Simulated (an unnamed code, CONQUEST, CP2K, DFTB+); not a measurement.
# CP2K runs on Rb2P3 with one vacancy (79 atoms), part 2 of 2

Aim: run Rb2P3 with one vacancy (79 atoms) in CP2K and see how near its forces come to a plane-wave reference.

Program: CP2K 2026.2; the method stands at each step. Banners, paths, timers and routine set-up lines are dropped from the logs unmarked, and long logs keep their key lines alone; longer cuts are marked.

So far. Step 3 (PBE, DZVP-MOLOPT-SR, 300/60 Ry, diagonalisation): Against the first run (2.7 %), the force difference from the reference is 2.7 %: the change moves forces by 1.9 meV/Å r.m.s., so most of the difference comes from elsewhere.

## 4. PBE, DZVP-MOLOPT-SR, 600/30 Ry, diagonalisation

Method: Kohn-Sham DFT, PBE, GTH-PBE pseudopotentials, Gaussian and plane waves, DZVP-MOLOPT-SR-GTH, diagonalisation.

Input file input.inp:

```
&GLOBAL
  PROJECT cell
  RUN_TYPE ENERGY_FORCE
  PRINT_LEVEL LOW
&END GLOBAL
&FORCE_EVAL
  METHOD QS
  STRESS_TENSOR ANALYTICAL
  &DFT
    BASIS_SET_FILE_NAME BASIS_MOLOPT
    POTENTIAL_FILE_NAME GTH_POTENTIALS
    &MGRID
      CUTOFF 600
      REL_CUTOFF 30
      NGRIDS 5
    &END MGRID
    &QS
      EPS_DEFAULT 1.0E-12
    &END QS
    &SCF
      SCF_GUESS ATOMIC
      EPS_SCF 1.0E-06
      MAX_SCF 200
      ADDED_MOS 45
      &DIAGONALIZATION
        ALGORITHM STANDARD
      &END DIAGONALIZATION
      &SMEAR ON
        METHOD FERMI_DIRAC
        ELECTRONIC_TEMPERATURE [K] 580
      &END SMEAR
      &MIXING
        METHOD BROYDEN_MIXING
        ALPHA 0.15
        NBROYDEN 8
      &END MIXING
      &PRINT
        &RESTART OFF
        &END RESTART
      &END PRINT
    &END SCF
    &XC
      &XC_FUNCTIONAL PBE
      &END XC_FUNCTIONAL
    &END XC
    &PRINT
      &MULLIKEN ON
      &END MULLIKEN
      &HIRSHFELD ON
        SHAPE_FUNCTION DENSITY
      &END HIRSHFELD
      &MO ON
        EIGENVALUES T
        OCCUPATION_NUMBERS T
        MO_INDEX_RANGE 251 274
        &EACH
          QS_SCF 0
        &END EACH
        ADD_LAST NUMERIC
      &END MO
    &END PRINT
  &END DFT
  &SUBSYS
    &CELL
      A 18.02000 0.00000 0.00000
      B 0.00000 9.64100 0.00000
      C 0.00000 0.00000 14.62900
    &END CELL
    &COORD
      SCALED
      Rb 0.25214 0.21274 0.99051
      Rb 0.25410 0.77999 0.00004
      Rb 0.25074 0.70811 0.50341
      Rb 0.24959 0.27617 0.49944
      Rb 0.99456 0.22119 0.49929
      Rb 0.00245 0.77624 0.50273
      Rb 0.00007 0.71921 0.99604
      Rb 0.00030 0.27412 0.99826
      Rb 0.37190 0.74781 0.25201
      Rb 0.12960 0.25331 0.25320
      Rb 0.12943 0.74627 0.74961
      Rb 0.36998 0.25398 0.74606
      Rb 0.12591 0.25401 0.75350
      Rb 0.37155 0.75163 0.74624
      Rb 0.37318 0.26005 0.24943
      Rb 0.12866 0.75815 0.24911
      P 0.35285 0.00834 0.43433
      P 0.14678 0.99830 0.42737
      P 0.14190 0.99796 0.57445
      P 0.34799 0.00683 0.57603
[... 55 atom lines left out ...]
      P 0.49893 0.00847 0.85767
      P 0.50686 0.99981 0.14560
      P 0.50049 0.50415 0.34968
      P 0.49624 0.50019 0.64288
    &END COORD
    &KIND Rb
      BASIS_SET DZVP-MOLOPT-SR-GTH-q9
      POTENTIAL GTH-PBE-q9
    &END KIND
    &KIND P
      BASIS_SET DZVP-MOLOPT-SR-GTH-q5
      POTENTIAL GTH-PBE-q5
    &END KIND
  &END SUBSYS
  &PRINT
    &FORCES ON
    &END FORCES
    &STRESS_TENSOR ON
    &END STRESS_TENSOR
  &END PRINT
&END FORCE_EVAL
```

Launch:

```bash
OMP_NUM_THREADS=2 cp2k.psmp -i input.inp > output.txt
```

Numbers of over 12 decimals in the logs are rounded to 6 here.

The program printed:

```text
CP2K| version string:                                       CP2K version 2026.2
 CP2K| Input file name                                                 input.inp
 GLOBAL| Basis set file name                                        BASIS_MOLOPT
 GLOBAL| Potential file name                                      GTH_POTENTIALS
 GLOBAL| Run type                                                   ENERGY_FORCE
 GLOBAL| Total number of message passing processes                             1
 GLOBAL| Number of threads for this process                                    2
 TOTAL NUMBERS AND MAXIMUM NUMBERS
  Total number of            - Atomic kinds:                                   2
                             - Atoms:                                         79
[... lines left out ...]
                        Smear method:                                FERMI_DIRAC
[... lines left out ...]
 Number of electrons:                                                        523
[... lines left out ...]
  Step     Update method    Convergence         Total energy    Change
[... lines left out ...]
  *** SCF run converged in    24 steps ***
[... lines left out ...]
  Fermi energy:                                                 0.156949
  Total energy:                                             -1082.123541
  Total energy (extrapolated to T->0):                      -1082.121740
[... lines left out ...]
 MO| E(Fermi):            0.156949 a.u.          4.270794 eV
[... lines left out ...]
 !-----------------------------------------------------------------------------!
 !-----------------------------------------------------------------------------!
                           Hirshfeld Charges
  #Atom  Element  Kind  Ref Charge     Population                    Net charge
      1       Rb     1       9.000          8.749                         0.251
      2       Rb     1       9.000          8.756                         0.244
      3       Rb     1       9.000          8.743                         0.257
[...]
78       P      2       5.000          5.182                        -0.182
     79       P      2       5.000          5.171                        -0.171
  Total Charge                                                            0.001
 !-----------------------------------------------------------------------------!
 ENERGY| Total FORCE_EVAL ( QS ) energy [hartree]          -1082.123532
 FORCES| Atomic forces [hartree/bohr]
 FORCES|   Atom     x               y               z               |f|
 FORCES|      1  1.78415579E-04  3.49326930E-03  4.22707405E-03   5.48661257E-03
 FORCES|      2 -3.27064594E-03 -1.92359932E-03  1.24984773E-03   3.99493161E-03
 FORCES|      3 -6.99711727E-04  5.63236945E-03 -1.25137012E-03   5.81197981E-03
[...]
FORCES|     78 -1.83769994E-02 -1.48204792E-03  9.74127795E-03   2.08519321E-02
 FORCES|     79  7.15508239E-02 -2.97514295E-03  5.44199434E-02   8.99438831E-02
 FORCES| Sum    -1.70857517E-04  2.45672568E-04 -2.94385455E-04
 FORCES| Total atomic force                                       4.19773865E-04
 STRESS| Analytical stress tensor [bar]
 STRESS|                        x                   y                   z
 STRESS|      x        1.68195428308E+04  -1.57476237983E+02   2.05412043357E+03
 STRESS|      y       -1.57476237983E+02   1.28985009617E+04  -7.27351309506E+02
 STRESS|      z        2.05412043357E+03  -7.27351309506E+02   1.10661471685E+04
 STRESS| 1/3 Trace                                             1.35947303203E+04
```

Hardware: 2 threads of Intel Xeon Platinum 8259CL at 2.50GHz (Skylake/Cascade Lake), shared host.

Compared with the plane-wave run:

```yaml
r_m_s_force_component: 0.7826 eV/Å
r_m_s_difference_of_force_components: 21.27 meV/Å
longest_difference_of_force_vectors: 75.97 meV/Å
force_difference_over_r_m_s_force: 2.754 %
slope_of_forces_against_the_reference_s: 1.013
correlation_of_force_components: 0.9997
pressure: 1.359 GPa
pressure_difference: 0.2773 GPa
energy_less_the_same_level_run_s: -0.3188 meV/atom
r_m_s_force_difference_from_the_same_level_run: 3.135 meV/Å
```

This is a coarse setting, run to see what it loses.

Against the first run (2.7 %), the force difference from the reference is 2.8 %: the change moves forces by 3.1 meV/Å r.m.s., so most of the difference comes from elsewhere.

## 5. Side by side

Differences are against the plane-wave reference, forces as r.m.s. over components; share is that over the reference's r.m.s. force, slope the least-squares factor from reference forces to these. Total energies of different programs have different zeros and aren't compared.

| run | Δ force, r.m.s. (meV/Å) | share (%) | slope | Δ pressure (GPa) | cores | CPU time | memory (GiB) |
| --- | --- | --- | --- | --- | --- | --- | --- |
| reference | - | - | - | - | 4 | 2.9 min | 2.8 |
| CP2K PBE, DZVP-MOLOPT-SR, 600/60 Ry, diagonalisation | 20.6 | 2.67 | 1.013 | 0.265 | 2 | - | - |
| CP2K PBE, DZVP-MOLOPT-SR, 300/60 Ry, diagonalisation (coarse) | 20.6 | 2.67 | 1.013 | 0.266 | 2 | - | - |
| CP2K PBE, DZVP-MOLOPT-SR, 600/30 Ry, diagonalisation (coarse) | 21.3 | 2.75 | 1.013 | 0.277 | 2 | - | - |

Rows marked coarse were listed beforehand as settings not expected to be converged; some can still land near the reference.

CPU time is summed over cores on a shared host, where runs went side by side, so it is rough. Memory under MPI is the largest rank's times the ranks.

Mean charges by element (e), by run and scheme:

| run | scheme | Rb | P |
| --- | --- | --- | --- |
| reference | Löwdin | +0.76 | -0.41 |
| CP2K PBE, DZVP-MOLOPT-SR, 600/60 Ry, diagonalisation | Mulliken | +0.45 | -0.30 |
| CP2K PBE, DZVP-MOLOPT-SR, 600/60 Ry, diagonalisation | Hirshfeld | +0.26 | -0.18 |

The reference's Löwdin charges lack the electrons that the projection spills, 0.064 e an atom on average.

Within one program, basis, potentials and functional, energies share a zero. Each run against its twin at the usual cutoff or grid and solver:

| run | twin | Δ energy (meV/atom) | Δ force, r.m.s. (meV/Å) |
| --- | --- | --- | --- |
| CP2K PBE, DZVP-MOLOPT-SR, 300/60 Ry, diagonalisation | DZVP-MOLOPT-SR, 600/60 Ry, diagonalisation | -0.0295 | 1.87 |
| CP2K PBE, DZVP-MOLOPT-SR, 600/30 Ry, diagonalisation | DZVP-MOLOPT-SR, 600/60 Ry, diagonalisation | -0.319 | 3.13 |

## 6. Summary of results

```json
{
  "nearest in forces": "a tie at 2.7 % of 2 runs: CP2K PBE, DZVP-MOLOPT-SR, 600/60 Ry, diagonalisation; CP2K PBE, DZVP-MOLOPT-SR, 300/60 Ry, diagonalisation (coarse)"
}
```

In words: The PBE run in local orbitals, coarse settings apart, differs by 2.7 % (CP2K PBE, DZVP-MOLOPT-SR, 600/60 Ry, diagonalisation); basis, grid and potentials can all enter. Runs with settings chosen to be coarse differ by 2.7 % (CP2K PBE, DZVP-MOLOPT-SR, 300/60 Ry, diagonalisation) to 2.8 % (CP2K PBE, DZVP-MOLOPT-SR, 600/30 Ry, diagonalisation), their programs' other errors included. Charges hang on scheme and program or settings: among these rows the mean for Rb runs from +0.26 to +0.76 e. The electron count is odd in these runs, and they have no spin polarisation, so the unpaired electron is spread evenly over both spins. The runs have no spin polarisation, so any moments at edges, vacancies or dangling bonds can't form. The electron count is odd and the run has no spin polarisation, so levels at the top are partly filled by construction. The electronic-structure runs sample only Γ, in a cell whose shortest periodic width is 10 Å, which is coarse for a cell with partly filled levels.

[Also dropped from logs without a mark: logging warnings of Python, and SIESTA's first energy breakdown and zero terms.]

[Logs are printed without paths, hosts, clocks, repeated set-up lines and the standing remarks that a program may print on its own settings, such as how far it seeks lower states.]

[Hosts, paths, dates, database ids (printed as entryN), source tags and the programs' standing remarks are cut or masked in the printed files.]
